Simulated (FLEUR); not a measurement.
**NaFeAs: parallel and opposed starts**

Does NaFeAs prefer parallel or opposed moments?

Program: FLEUR MaX-R8.1. Level of theory: PBE; all-electron FLAPW, Dirac cores, scalar-relativistic bands. Results are calculated unless marked as measured.

### 1. The structure

Symmetry: P4/nmm, No. 129, tetragonal system. The conventional cell has a = 3.877 Å, b = 3.877 Å, c = 7.322 Å, α = 90.00°, β = 90.00°, γ = 90.00°. Nearest to Na lie 5 As at 2.94 to 3.14 Å and 4 Fe at 3.26 Å. Nearest to Fe lie 4 As at 2.49 Å and 4 Fe at 2.74 Å and 4 Na at 3.26 Å. Nearest to As lie 4 Fe at 2.49 Å and 5 Na at 2.94 to 3.14 Å. Farther neighbours are not listed.

Structure file:

```xyz
6
Lattice="3.8768 0.0000 0.0000 0.0000 3.8768 0.0000 0.0000 0.0000 7.3222" Properties=species:S:1:pos:R:3 pbc="T T T"
Na    0.0000    1.9384    2.6154
Na    1.9384    0.0000    4.7068
Fe    0.0000    0.0000    0.0000
Fe    1.9384    1.9384    0.0000
As    1.9384    0.0000    1.5649
As    0.0000    1.9384    5.7573
```

The cell comes from a database of computed structures and need not be the stable phase.

### 2. Start 1: ferro ++

The parallel start comes first: it shows whether parallel moments hold.

inpgen writes inp.xml from crystal.txt; cutoffs, mixing, functional, smearing and local orbitals are then set in the file. The k list default-1 (kpts.xml, not shown) is a Γ-centred 10×10×6 mesh; where the ranks do not divide the number of points, some are split in two of half the weight.

Input file inp.xml:

```
<?xml version="1.0" encoding="UTF-8" standalone="no"?>
<fleurInput fleurInputVersion="0.39">
   <comment>
      NaFeAs
   </comment>
   <calculationSetup>
      <cutoffs Kmax="3.6" Gmax="10.8" GmaxXC="10.8" numbands="0"/>
      <scfLoop itmax="90" minDistance="0.00002" maxIterBroyd="15" imix="Anderson" alpha="0.05" precondParam="0.0" spinf="2.0" sdNocoIR="T"/>
      <coreElectrons ctail="T" frcor="F" kcrel="0" coretail_lmax="0"/>
      <xcFunctional name="pbe" relativisticCorrections="F"/>
      <magnetism jspins="2"/>
      <soc l_soc="F" theta="0.0" phi="0.0" spav="F"/>
      <expertModes spex="0" secvar="F"/>
      <geometryOptimization l_f="F" forcealpha="1.0" forcemix="BFGS" epsdisp="0.00001" epsforce="0.00001"/>
      <ldaU l_linMix="F" mixParam="0.05" spinf="1.0"/>
   </calculationSetup>
   <cell>
      <bzIntegration valenceElectrons="80.0" mode="hist" fermiSmearingEnergy="0.00367493">
         <kPointListSelection listName="default-1"/>
         <xi:include xmlns:xi="http://www.w3.org/2001/XInclude" href="kpts.xml"> </xi:include>
      </bzIntegration>
      <xi:include xmlns:xi="http://www.w3.org/2001/XInclude" href="sym.xml"> </xi:include>
      <bulkLattice scale="1.0">
         <bravaisMatrix>
            <row-1>    7.3260292394899773     0.0000000000000000     0.0000000000000000</row-1>
            <row-2>    0.0000000000000000     7.3260292394899773     0.0000000000000000</row-2>
            <row-3>    0.0000000000000000     0.0000000000000000    13.8368888134948911</row-3>
         </bravaisMatrix>
      </bulkLattice>
   </cell>
   <atomSpecies>
      <species name="Sodium (Na)" element="Na" atomicNumber="11">
         <mtSphere radius="2.8" gridPoints="925" logIncrement="0.012"/>
         <atomicCutoffs lmax="10" lnonsphr="8"/>
         <electronConfig flipSpins="F">
            <coreConfig>(1s1/2)</coreConfig>
            <valenceConfig>(2s1/2) (2p1/2) (2p3/2) (3s1/2)</valenceConfig>
            <stateOccupation state="(3s1/2)" spinUp="0.500000" spinDown="0.500000"/>
         </electronConfig>
         <energyParameters s="3" p="3" d="3" f="4"/>
         <lo type="SCLO" l="0" n="2" eDeriv="0"/>
         <lo type="SCLO" l="1" n="2" eDeriv="0"/>
      </species>
      <species name="Iron (Fe) 2.801" element="Fe" atomicNumber="26">
         <mtSphere radius="2.3" gridPoints="761" logIncrement="0.016"/>
         <atomicCutoffs lmax="8" lnonsphr="6"/>
         <electronConfig flipSpins="F">
            <coreConfig>(1s1/2) (2s1/2) (2p1/2) (2p3/2)</coreConfig>
            <valenceConfig>(3s1/2) (3p1/2) (3p3/2) (4s1/2) (3d3/2) (3d5/2)</valenceConfig>
            <stateOccupation state="(3d3/2)" spinUp="1.4005" spinDown="0.9995"/>
            <stateOccupation state="(3d5/2)" spinUp="3.0" spinDown="0.6"/>
         </electronConfig>
         <energyParameters s="4" p="4" d="3" f="4"/>
         <lo type="SCLO" l="0" n="3" eDeriv="0"/>
         <lo type="SCLO" l="1" n="3" eDeriv="0"/>
      </species>
      <species name="Arsenic (As)" element="As" atomicNumber="33">
         <mtSphere radius="2.3" gridPoints="761" logIncrement="0.016"/>
         <atomicCutoffs lmax="8" lnonsphr="6"/>
         <electronConfig flipSpins="F">
            <coreConfig>(1s1/2) (2s1/2) (2p1/2) (2p3/2) (3s1/2) (3p1/2) (3p3/2)</coreConfig>
            <valenceConfig>(4s1/2) (3d3/2) (3d5/2) (4p1/2) (4p3/2)</valenceConfig>
            <stateOccupation state="(4p1/2)" spinUp="0.500000" spinDown="0.500000"/>
            <stateOccupation state="(4p3/2)" spinUp="1.000000" spinDown="1.000000"/>
         </electronConfig>
         <energyParameters s="4" p="4" d="3" f="4"/>
      </species>
   </atomSpecies>
   <atomGroups>
      <atomGroup species="Sodium (Na)">
         <relPos label="                   1">-1.000/4.000 1.000/4.000 .3571843000</relPos>
         <relPos label="                   2">1.000/4.000 -1.000/4.000 -.3571843000</relPos>
         <force calculate="T" relaxXYZ="TTT"/>
      </atomGroup>
      <atomGroup species="Iron (Fe) 2.801">
         <relPos label="                   3">-1.000/4.000 -1.000/4.000 .0000000000</relPos>
         <relPos label="                   4">1.000/4.000 1.000/4.000 .0000000000</relPos>
         <force calculate="T" relaxXYZ="TTT"/>
      </atomGroup>
      <atomGroup species="Arsenic (As)">
         <relPos label="                   5">1.000/4.000 -1.000/4.000 .2137191700</relPos>
         <relPos label="                   6">-1.000/4.000 1.000/4.000 -.2137191700</relPos>
         <force calculate="T" relaxXYZ="TTT"/>
      </atomGroup>
   </atomGroups>
   <output dos="F" band="F" slice="F">
      <bandDOS minEnergy="-.5*Htr" maxEnergy="0.5*Htr" sigma="0.015" storeEVData="T"/>
      <plotting iplot="0" polar="F">
         <plot TwoD="T" vec1="  1.0  0.0  0.0" vec2="  0.0  1.0  0.0" vec3="  0.0  0.0  1.0" zero="  0.0  0.0  0.0" file="plot"/>
      </plotting>
      <moessbauerParams electricFieldGradient="F" isomerShift="F" coreHyperfine="F" valenceHyperfine="F"/>
   </output>
</fleurInput>
```

Input file crystal.txt:

```
NaFeAs
&input film=F cartesian=F /
3.87676772000  0.00000000000  0.00000000000
0.00000000000  3.87676772000  0.00000000000
0.00000000000  0.00000000000  7.32216623000
1.8897261246
1.0 1.0 1.0

6
11 0.00000000000  0.50000000000  0.35718430000
11 0.50000000000  0.00000000000  0.64281570000
26 0.00000000000  0.00000000000  0.00000000000 : 2.801
26 0.50000000000  0.50000000000  0.00000000000 : 2.801
33 0.50000000000  0.00000000000  0.21371917000
33 0.00000000000  0.50000000000  0.78628083000

&kpt div1=10 div2=10 div3=6 gamma=T /
```

Launch:

```sh
$ OMP_NUM_THREADS=1 inpgen -f crystal.txt > inpgen.log  # inp.xml is then edited as shown
$ OMP_NUM_THREADS=1 mpirun -n 4 fleur_MPI > fleur.log
```

The program printed:

```text
Welcome to FLEUR        (www.flapw.de)
      MaX-Release 8.1          (www.max-centre.eu)

 ========== k-point set info ==========
 Selected k-point list: default-1
 k-point list type: mesh
 10 x 10 x 6
 Number of k points: 84

 ------------Calculation Setup---------------------------
 Number of MPI-tasks      :            4
 Number of PE/node        :            4
 Number of OMP-threads    :            1
 k-points in parallel     :            4
 pe's per k-point         :            1
 No of k-point loops      :           21
 Eigenvalue solver        :       lapack
 Number of basis functions:          635
 Approximate size of matrices (H+S) per k-point:         0.006 GB
 --------------------------------------------------------
 Iteration:     1   Distance:      19.66814996 me/bohr^3
 Iteration:     2   Distance:       7.46295582 me/bohr^3
 Iteration:     3   Distance:       6.05376652 me/bohr^3
 Iteration:     4   Distance:       5.66697200 me/bohr^3
 Iteration:     5   Distance:       3.02206328 me/bohr^3
 Iteration:     6   Distance:       2.94541112 me/bohr^3
 Iteration:     7   Distance:       2.25311478 me/bohr^3
 Iteration:     8   Distance:       0.97470513 me/bohr^3
 Iteration:     9   Distance:       1.05943287 me/bohr^3
 Iteration:    10   Distance:       0.50203518 me/bohr^3
[... 13 iterations left out ...]
 Iteration:    24   Distance:       0.00139657 me/bohr^3
 Iteration:    25   Distance:       0.00176790 me/bohr^3
 Iteration:    26   Distance:       0.00039497 me/bohr^3
 Iteration:    27   Distance:       0.00016265 me/bohr^3
 Iteration:    28   Distance:       0.00015913 me/bohr^3
 Iteration:    29   Distance:       0.00008495 me/bohr^3
 Iteration:    30   Distance:       0.00007949 me/bohr^3
 Iteration:    31   Distance:       0.00006535 me/bohr^3
 Iteration:    32   Distance:       0.00003341 me/bohr^3
 Iteration:    33   Distance:       0.00001609 me/bohr^3

 ********************************************************************
 Run finished successfully
 Stop message:
   all done
 ********************************************************************

--- out.xml (last complete iteration) ---
<iteration numberForCurrentRun="   33" overallNumber="   33">
         [... left out ...]
         <bandgap value="0.0040114106" units="eV"/>
         <sumValenceSingleParticleEnergies value="-68.3074633624" units="Htr"/>
         <FermiEnergy value="0.2009613978" units="Htr"/>
         <valenceDensity>
            <mtCharges spin="1">
               <mtCharge atomType="1" total="4.2542240" s="1.0993922" p="3.0993024" d="0.0444568" f="0.0087406"/>
               <mtCharge atomType="2" total="8.5933002" s="1.1659213" p="3.1649028" d="4.2525153" f="0.0080223"/>
               <mtCharge atomType="3" total="6.6104224" s="0.6803582" p="0.9171114" d="5.0030870" f="0.0075732"/>
            </mtCharges>
            <mtCharges spin="2">
               <mtCharge atomType="1" total="4.2401496" s="1.0901386" p="3.0960273" d="0.0428442" f="0.0087958"/>
               <mtCharge atomType="2" total="6.1826156" s="1.1466737" p="3.1483782" d="1.8776499" f="0.0081520"/>
               <mtCharge atomType="3" total="6.6704816" s="0.6750431" p="0.9886505" d="5.0000978" f="0.0053990"/>
            </mtCharges>
            <spinDependentCharge spin="1" total="42.4033260" interstitial="3.4874329" mtSpheres="38.9158931"/>
            <spinDependentCharge spin="2" total="37.5966740" interstitial="3.4101804" mtSpheres="34.1864936"/>
            <totalCharge value="80.0000000000"/>
         </valenceDensity>
         [... left out ...]
         <allElectronCharges>
            <spinDependentCharge spin="1" total="72.4033260" interstitial="3.4876851" mtSpheres="68.9156408"/>
            <spinDependentCharge spin="2" total="67.5966740" interstitial="3.4104339" mtSpheres="64.1862401"/>
            <totalCharge value="139.9999999877"/>
         </allElectronCharges>
         <magneticMomentsInMTSpheres units="muBohr">
            <globalMagMoment atomType="1" vec="0.00000   0.00000   0.01407"/>
            <localMagMoment atomType="1" vec="0.00000   0.00000   0.01407"/>
            <globalMagMoment atomType="2" vec="0.00000   0.00000   2.41068"/>
            <localMagMoment atomType="2" vec="0.00000   0.00000   2.41068"/>
            <globalMagMoment atomType="3" vec="0.00000   0.00000  -0.06006"/>
            <localMagMoment atomType="3" vec="0.00000   0.00000  -0.06006"/>
         </magneticMomentsInMTSpheres>
         <moessbauerParams unitsHFF="kG" unitsIS="e/bohr^3" unitsEFG="Htr/bohr^2">
         </moessbauerParams>
         <totalEnergy value="    -7392.6898583889" units="Htr">
            <sumOfEigenvalues value="    -4254.9134051275">
               <coreElectrons value="-4186.6059417651"/>
               <valenceElectrons value="-68.3074633624"/>
            </sumOfEigenvalues>
            <densityCoulombPotentialIntegral value="-11383.7397876577"/>
            <densityEffectivePotentialIntegral value="-11784.3725096040"/>
            <chargeDenXCDenIntegral value="-308.4530212226"/>
            <FockExchangeEnergyValence value="0.0000000000"/>
            <FockExchangeEnergyCore value="0.0000000000"/>
            <atomTypeDependentContributions atomType="1">
               <electronNucleiInteractionDifferentMTs value="389.8887860072"/>
               <MadelungTerm value="-4.7106242085"/>
            </atomTypeDependentContributions>
            <atomTypeDependentContributions atomType="2">
               <electronNucleiInteractionDifferentMTs value="3038.8931893317"/>
               <MadelungTerm value="-18.0094220267"/>
            </atomTypeDependentContributions>
            <atomTypeDependentContributions atomType="3">
               <electronNucleiInteractionDifferentMTs value="5441.2278696122"/>
               <MadelungTerm value="-29.0961566276"/>
            </atomTypeDependentContributions>
            <tkbTimesEntropy value="0.0050277049"/>
            <freeEnergy value="-7392.6948860938"/>
            <extrapolationTo0K value="-7392.6923722413"/>
         </totalEnergy>
         <densityConvergence units="me/bohr^3">
            <chargeDensity spin="1" distance="0.0000091795"/>
            <chargeDensity spin="2" distance="0.0000123317"/>
            <overallChargeDensity distance="0.0000146222"/>
            <spinDensity distance="0.0000160891"/>
         </densityConvergence>
      </iteration>
```

Wall time 3.7 min (4 MPI ranks of Arm Neoverse V2, shared host); peak memory 0.39 GiB; 15 min of CPU time.

Spin moment in the muffin-tin sphere by atom:

| atom | spin moment in the muffin-tin sphere (μB) |
| --- | --- |
| Na1 | 0.01 |
| Na2 | 0.01 |
| Fe3 | 2.41 |
| Fe4 | 2.41 |
| As5 | -0.06 |
| As6 | -0.06 |

This step gave:

```yaml
free_energy: -201165.4759 eV
program_s_band_gap_on_this_mesh_in_a_metal_only_a_level_spacing: 0.004011 eV
magnetization: 4.807 μB
final_state: ferromagnetic, with opposed induced moments
```

After 33 cycles the largest moment stands at 2.41 μB.

(Part 1 of 3 ends here.)

[Logs and program files are shortened in this print: banners, set-up blocks, solver, clock and traceback lines can be left out without a mark of their own.]

[Logs are printed without paths, hosts, clocks, repeated set-up lines and the standing remarks that a program may print on its own settings, such as how far it seeks lower states.]

[Hosts, paths, dates, database ids (printed as entryN), source tags and the programs' standing remarks are cut or masked in the printed files.]

[Where a cell is said to come from a database of computed structures, the database is the Materials Project.]
